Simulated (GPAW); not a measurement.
# F K edge of KF (Pm-3m): cell size and cost

How large a supercell does the F K edge of KF (Pm-3m) need, and what does it cost? The absorber has 8 K at 2.82 Å (cubic, site symmetry m-3m).

The runs were made apart and are set side by side; the one with the holes farthest apart serves as the reference. All curves get a further Gaussian of 1.5 eV full width, so that line shapes and meshes matter less.

### 1. Cost and result by level

| run | hole distance (Å) | k mesh | core time | raw zero (eV) | zero less the added terms (eV) | r.m.s. from the reference after the best shift (%) |
| --- | --- | --- | --- | --- | --- | --- |
| GPAW LDA, 8 atoms | 5.6 | 5×5×5 | 3.5 min | 689.1 | 679.2 | 13 |
| GPAW LDA, 16 atoms | 6.5 | 4×4×4 | 8.5 min | 689.5 | 679.6 | - |

Times are from shared hosts. The zero: total-energy differences plus the lowest empty eigenvalue of the charged cell, less 9.9 eV, the free-atom term for the hole's spin; LDA puts this hole about 5 eV below PBE, itself good to a few eV.

| E (eV) | GPAW LDA, 8 atoms | GPAW LDA, 16 atoms |
| --- | --- | --- |
| -2.00 | 0.00 | 0.00 |
| -1.25 | 0.00 | 0.00 |
| -0.50 | 0.01 | 0.01 |
| 0.25 | 0.07 | 0.06 |
| 1.00 | 0.23 | 0.31 |
| 1.75 | 0.66 | 1.11 |
| 2.50 | 1.55 | 2.29 |
| 3.25 | 2.34 | 2.72 |
| 4.00 | 2.30 | 2.26 |
| 4.75 | 1.96 | 1.61 |
| 5.50 | 1.68 | 1.13 |
| 6.25 | 1.34 | 0.96 |
| 7.00 | 1.05 | 0.77 |
| 7.75 | 0.74 | 0.50 |
| 8.50 | 0.44 | 0.32 |
| 9.25 | 0.33 | 0.28 |
| 10.00 | 0.45 | 0.40 |
| 10.75 | 0.69 | 0.61 |
| 11.50 | 0.81 | 0.73 |
| 12.25 | 0.79 | 0.74 |
| 13.00 | 0.76 | 0.73 |
| 13.75 | 0.78 | 0.78 |
| 14.50 | 0.82 | 0.84 |
| 15.25 | 0.86 | 0.88 |
| 16.00 | 0.90 | 0.87 |
| 16.75 | 0.93 | 0.88 |
| 17.50 | 0.95 | 0.96 |
| 18.25 | 1.00 | 1.15 |
| 19.00 | 1.15 | 1.43 |
| 19.75 | 1.43 | 1.73 |
| 20.50 | 1.77 | 1.89 |
| 21.25 | 2.02 | 1.83 |
| 22.00 | 2.02 | 1.55 |
| 22.75 | 1.78 | 1.21 |
| 23.50 | 1.42 | 0.92 |
| 24.25 | 1.10 | 0.75 |
| 25.00 | 0.89 | 0.69 |
| 25.75 | 0.79 | 0.69 |
| 26.50 | 0.74 | 0.71 |
| 27.25 | 0.68 | 0.71 |
| 28.00 | 0.62 | 0.69 |
| 28.75 | 0.57 | 0.67 |

### 2. Reading

The smallest cell differs from the reference by 13 % r.m.s. after a shift of 0.6 eV at 0.41 of its cost, so it gives the main features but not their heights. Its highest intensity below 16 eV lies at 3.6 eV against 3.2 eV. Whether the reference itself is converged wasn't tested.

 Lifetime broadening is put in by hand, and intensities beyond about 20 eV depend on it. Meshes are coarse enough for small ripples in KF (Pm-3m) and KF (Pm-3m). Some cells keep the holes under 6.5 Å apart, so shapes are probably not fully converged. The structures are entries of the Materials Project (computed), used as given.

Wall times in the study that this comes from, which may hold more runs than are used here (GPAW, LDA, KF, cutoff 500 eV), on shared hosts:

| run | atoms | k-mesh | spectrum's k-mesh | empty bands | core hole | hardware | wall time |
| --- | --- | --- | --- | --- | --- | --- | --- |
| SCF | 2 | 8×8×8 | – | – | – | 4 MPI ranks of Intel Xeon 6975P-C (Granite Rapids) | 4.2 s |
| SCF | 16 | 3×3×3 | – | – | – | 4 MPI ranks of Intel Xeon 6975P-C (Granite Rapids) | 20 s |
| core-level spectrum | 16 | 3×3×3 | 4×4×4 | 167 | FCH | 4 MPI ranks of Intel Xeon 6975P-C (Granite Rapids) | 2.1 min |
| SCF | 2 | 8×8×8 | – | – | – | 4 MPI ranks of Arm Neoverse V2 | 4.1 s |
| SCF | 8 | 4×4×4 | – | – | – | 4 MPI ranks of Arm Neoverse V2 | 21 s |
| core-level spectrum | 8 | 4×4×4 | 5×5×5 | 85 | FCH | 4 MPI ranks of Arm Neoverse V2 | 52 s |

[Hosts, paths, dates, database ids (printed as entryN), source tags and the programs' standing remarks are cut or masked in the printed files.]
